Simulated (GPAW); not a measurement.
# Magnetic state of EuNi2As2 from several starts, part 2 of 2

Does EuNi2As2 prefer parallel or opposed moments, or none?

GPAW 26.7.0; PBE with U = 6 eV on Eu f; plane waves with GPAW's PAW setups, scalar-relativistic.

So far. Step 2 (Order 1, typed as ferro +++): After 15 cycles the largest moment stands at 6.75 μB.

## 3. Order 2, typed as antiferro q=(1/2,1/2,1/2) +-+--+

Reversing part of the moments tests the sign of the couplings between them.

The cell is doubled to 10 atoms to hold this order. Its mesh is chosen so that both cells sample the same points.

Contents of order2.py:

```python
import json
import numpy as np
from ase import Atoms
from ase.parallel import paropen, parprint
from gpaw import GPAW

atoms = Atoms(['Eu', 'Eu', 'Ni', 'Ni', 'Ni', 'Ni', 'As', 'As', 'As', 'As'],
    cell=[[-4.08743838, 4.08743838, 10.12677902],
         [0.0, 0.0, 10.12677902],
         [0.0, 4.08743838, 0.0]],
    scaled_positions=[[0.0, 0.0, 0.0],
         [0.5, 0.0, 0.0],
         [0.0, 0.25, 0.5],
         [0.5, 0.25, 0.5],
         [0.5, 0.75, 0.5],
         [0.0, 0.75, 0.5],
         [0.0, 0.63540339, 0.0],
         [0.5, 0.63540339, 0.0],
         [0.0, 0.36459661, 0.0],
         [0.5, 0.36459661, 0.0]],
    pbc=True,
    magmoms=[7.0, -7.0, 1.0, -1.0, -1.0, 1.0, 0.0, 0.0, 0.0, 0.0])
atoms.calc = GPAW(mode={'name': 'pw', 'ecut': 700},
    xc='PBE',
    kpts={'size': (5, 10, 10), 'gamma': True},
    occupations={'name': 'fermi-dirac', 'width': 0.05},
    convergence={'density': 1e-05, 'energy': 1e-05},
    maxiter=200,
    setups={'Eu': ':f,6.0'},
    symmetry={'tolerance': 1e-4},
    txt='order2.txt')
e = atoms.get_potential_energy(force_consistent=True)
res = {'free_energy': e, 'energy_sigma0': atoms.get_potential_energy(), 'fermi_energy': atoms.calc.get_fermi_level()}
res['moments'] = atoms.get_magnetic_moments().tolist()
res['total'] = atoms.get_magnetic_moment()
parprint('site moments (muB):', np.round(res['moments'], 3))
parprint(f"total moment: {res['total']:.3f} muB")
parprint(f'free energy: {e:.6f} eV')
atoms.calc.write('order2.gpw')
with paropen('results.json', 'w') as f:
    json.dump(res, f)
```

Launch:

```sh
$ OMP_NUM_THREADS=1 mpirun -n 4 gpaw python order2.py > order2.log
```

The log of the run:

```text
UserWarning: The angles between your unit-cell vectors are 90.0, 69.5 and 29.7 degrees.  Results may be wrong!  Please Niggli-reduce your unit-cell so that the angles are closer to 90 degrees:

  from ase.build import niggli_reduce
  niggli_reduce(atoms)

UserWarning: The angles between your unit-cell vectors are 90.0, 69.5 and 29.7 degrees.  Results may be wrong!  Please Niggli-reduce your unit-cell so that the angles are closer to 90 degrees:

  from ase.build import niggli_reduce
  niggli_reduce(atoms)

UserWarning: The angles between your unit-cell vectors are 90.0, 69.5 and 29.7 degrees.  Results may be wrong!  Please Niggli-reduce your unit-cell so that the angles are closer to 90 degrees:

  from ase.build import niggli_reduce
  niggli_reduce(atoms)

UserWarning: The angles between your unit-cell vectors are 90.0, 69.5 and 29.7 degrees.  Results may be wrong!  Please Niggli-reduce your unit-cell so that the angles are closer to 90 degrees:

  from ase.build import niggli_reduce
  niggli_reduce(atoms)

--- order2.txt ---
Input parameters:
  mode=PW(ecut=700),
  convergence={'density': 1e-05, 'energy': 1e-05},
  kpts=MonkhorstPack(size=(5, 10, 10), gamma=True),
  maxiter=200,
  occupations=Occupations(name='fermi-dirac', width=0.05),
  setups={'Eu': ':f,6.0'},
  symmetry=Symmetry(tolerance=0.0001),
  xc=XC(name='PBE')

Diagonalizing LCAO Hamiltonian
Converting LCAO to pw mode

          Ni

        As

        AsNi
              Ni

        Eu  As

            AsNi

            Eu

Atoms  # Å, Bohr magnetons
|   | symbol |         x |        y |         z |    initial magnetic moments |
|---|--------|-----------|----------|-----------|-----------------------------|
| 0 |     Eu |  0.000000 | 0.000000 |  0.000000 | ( 0.0000,  0.0000,  7.0000) |
| 1 |     Eu | -2.043719 | 2.043719 |  5.063390 | ( 0.0000,  0.0000, -7.0000) |
| 2 |     Ni |  0.000000 | 2.043719 |  2.531695 | ( 0.0000,  0.0000,  1.0000) |
| 3 |     Ni | -2.043719 | 4.087438 |  7.595084 | ( 0.0000,  0.0000, -1.0000) |
| 4 |     Ni | -2.043719 | 4.087438 | 12.658474 | ( 0.0000,  0.0000, -1.0000) |
| 5 |     Ni |  0.000000 | 2.043719 |  7.595084 | ( 0.0000,  0.0000,  1.0000) |
| 6 |     As |  0.000000 | 0.000000 |  6.434590 | ( 0.0000,  0.0000,  0.0000) |
| 7 |     As | -2.043719 | 2.043719 | 11.497979 | ( 0.0000,  0.0000,  0.0000) |
| 8 |     As |  0.000000 | 0.000000 |  3.692189 | ( 0.0000,  0.0000,  0.0000) |
| 9 |     As | -2.043719 | 2.043719 |  8.755579 | ( 0.0000,  0.0000,  0.0000) |

Number of symmetries: 2

BZ-sampling:
  Number of BZ points: 500
  Number of IBZ points: 252

  Monkhorst-Pack size: [5, 10, 10]
  Monkhorst-Pack shift: [0.0, 0.05, 0.05]

Plane wave coefficients: 7200
Cutoff: 700.0 eV

Spin-components: 2 (collinear spins)
Bands:           75
Projectors:      60
Spin-degeneracy: 1
Datatype:        complex128

Parallelization:
  kpt:    4
  domain: 1
  band:   1

Density:
  Valence electrons: 118.0
  Components: 2
  Grid points: [72 63 25]
  Charge: 0.0  # |e|

Potential:
  Grid points: [72 63 25]

[... setups left out ...]
Reference energy: -1001645.511413  # eV

convergence criteria:
- Maximum integral of absolute [dens]ity change: 1e-05 electrons / valence electron
- Maximum [total energy] change in last 3 cyles: 1e-05 eV / valence electron
- Maximum integral of absolute [eigenst]ate change: 4e-08 eV^2 / valence electron
maximum number of iterations: 200

SCF iterations
|iter     |      energy | eigst |  dens |  magmom |
|---------|-------------|-------|-------|---------|
|iter:   1|       0s |  -77.704497 | +0.97 |       |  +0.0000|
|iter:   2|     552s |  -74.642471 | -0.18 | -0.95 |  +0.0000|
|iter:   3|    1122s |  -73.591960 | -0.66 | -1.15 |  +0.0000|
|iter:   4|    1647s |  -73.637916 | -1.00 | -1.33 |  -0.0000|
```

Elapsed: 45 min, on 4 MPI ranks of AMD EPYC 7571, shared host; peak memory 7 GiB.

The program warns that the cell vectors are strongly skewed. A reduced cell would be the safer input.

The run was cut off at its time limit.

The skewed cell forces a large grid; a reduced cell would run far faster.

## 4. Start 3: no spin polarisation

A run without seeds gives the energy of the state without moments.

Contents of nospin.py:

```python
import json
import numpy as np
from ase import Atoms
from ase.parallel import paropen, parprint
from gpaw import GPAW

atoms = Atoms(['Eu', 'Ni', 'Ni', 'As', 'As'],
    cell=[[-2.04371919, 2.04371919, 5.06338951],
         [2.04371919, -2.04371919, 5.06338951],
         [2.04371919, 2.04371919, -5.06338951]],
    scaled_positions=[[0.0, 0.0, 0.0],
         [0.75, 0.25, 0.5],
         [0.25, 0.75, 0.5],
         [0.63540339, 0.63540339, 0.0],
         [0.36459661, 0.36459661, 0.0]],
    pbc=True)
atoms.calc = GPAW(mode={'name': 'pw', 'ecut': 700},
    xc='PBE',
    kpts={'size': (10, 10, 10), 'gamma': True},
    occupations={'name': 'fermi-dirac', 'width': 0.05},
    convergence={'density': 1e-05, 'energy': 1e-05},
    maxiter=200,
    setups={'Eu': ':f,6.0'},
    symmetry={'tolerance': 1e-4},
    txt='nospin.txt')
e = atoms.get_potential_energy(force_consistent=True)
res = {'free_energy': e, 'energy_sigma0': atoms.get_potential_energy(), 'fermi_energy': atoms.calc.get_fermi_level()}
parprint(f'free energy: {e:.6f} eV')
atoms.calc.write('nospin.gpw')
with paropen('results.json', 'w') as f:
    json.dump(res, f)
```

Launch:

```sh
$ OMP_NUM_THREADS=1 mpirun -n 4 gpaw python nospin.py > nospin.log
```

The log of the run:

```text
free energy: -27.211199 eV

--- nospin.txt ---
Input parameters:
  mode=PW(ecut=700),
  convergence={'density': 1e-05, 'energy': 1e-05},
  kpts=MonkhorstPack(size=(10, 10, 10), gamma=True),
  maxiter=200,
  occupations=Occupations(name='fermi-dirac', width=0.05),
  setups={'Eu': ':f,6.0'},
  symmetry=Symmetry(tolerance=0.0001),
  xc=XC(name='PBE')

Diagonalizing LCAO Hamiltonian
Converting LCAO to pw mode

       As

[...]
|        ... |               |           |
|         21 |         6.847 |     2.000 |
|         22 |         7.910 |     2.000 |
|         23 |         8.039 |     2.000 |
|         24 |         8.256 |     2.000 |
[...]
|         34 |        11.005 |     0.000 |
|         35 |        12.109 |     0.000 |
|         36 |        12.722 |     0.000 |
|        ... |               |           |
|         39 |        13.939 |     0.000 |

No gap
No difference between direct/indirect transitions


[key lines of the parts left out:]
Free energy:     -27.211199
Converged in 27 steps
dipole moment: (-25.162167, -25.162167, 4.555262)  # |e|*Ang
Fermi level: 9.794
```

The job ended after 10 min (4 MPI ranks; peak memory 1.4 GiB; 41 min of CPU time).

Read from the output:

```
final state : non-magnetic (no spin polarisation)
```

It lies 3284 meV a seeded atom over the first start.

## 5. Ranking

These are free energies at a smearing of 0.05 eV, so its entropy term is in the differences. They are divided by the number of seeded atoms, so that cells of unlike size compare. Wavevectors q in the names are fractions of the reciprocal vectors of the first run's cell.

Orders:

| start | final state | typed order kept | energy over the lowest (meV a seeded atom) | largest site moment (μB) | net moment (μB a primitive cell) | mesh matched | CPU time (s) |
| --- | --- | --- | --- | --- | --- | --- | --- |
| ferro +++ | ferromagnetic | no | 0 | 6.749 | 7.028 | yes | 2797 |
| no spin polarisation | non-magnetic | - | 3284 | 0 | 0 | yes | 2466 |

## 6. Summary of results

| Property | Result |
| --- | --- |
| lower run | with moments |
| largest site moment | 6.75 μB |
| next state | non-magnetic, 3284 meV a seeded atom higher |
| run without spin seeds, over the lowest | 3284 meV a seeded atom |

What this shows: No opposed order could be compared. The parallel start holds moments up to 6.75 μB. The divisor counts seeded atoms that end without a moment (2 of 3 in the lowest run); counted by the atoms that keep one, the energies are 3 times larger. 1 start gave no converged result and is missing from the ranking; a lower order may hide there. Under a U a spinless open shell is left with part-filled orbitals, which the U penalises, so its energy is no clean measure of what the moments gain. No antiferromagnetic order was obtained, so the session says nothing on how the moments order. Computed site moments are spin alone, inside the augmentation sphere; measured ones also hold the orbital part and what lies outside the sphere, and fluctuations can lower them. The f shell is half filled, so the spin-only picture is fair.

Calculation against experiment:

| quantity | measured | PBE with U = 6 eV on Eu f |
| --- | --- | --- |
| moment (Eu) (μB) | 6.75 | 6.75 (-0.0 %) |

Measured values from arxiv:1811.07343 (2018).

How well it matches: The moment matches within 0.05 %. No cell relaxation is part of this session.

[Logs and program files are shortened in this print: banners, set-up blocks, solver, clock and traceback lines can be left out without a mark of their own.]

[Logs are printed without paths, hosts, clocks, repeated set-up lines and the standing remarks that a program may print on its own settings, such as how far it seeks lower states.]

[Hosts, paths, dates, database ids (printed as entryN), source tags and the programs' standing remarks are cut or masked in the printed files.]

[Where a cell is said to come from a database of computed structures, the database is the Materials Project.]
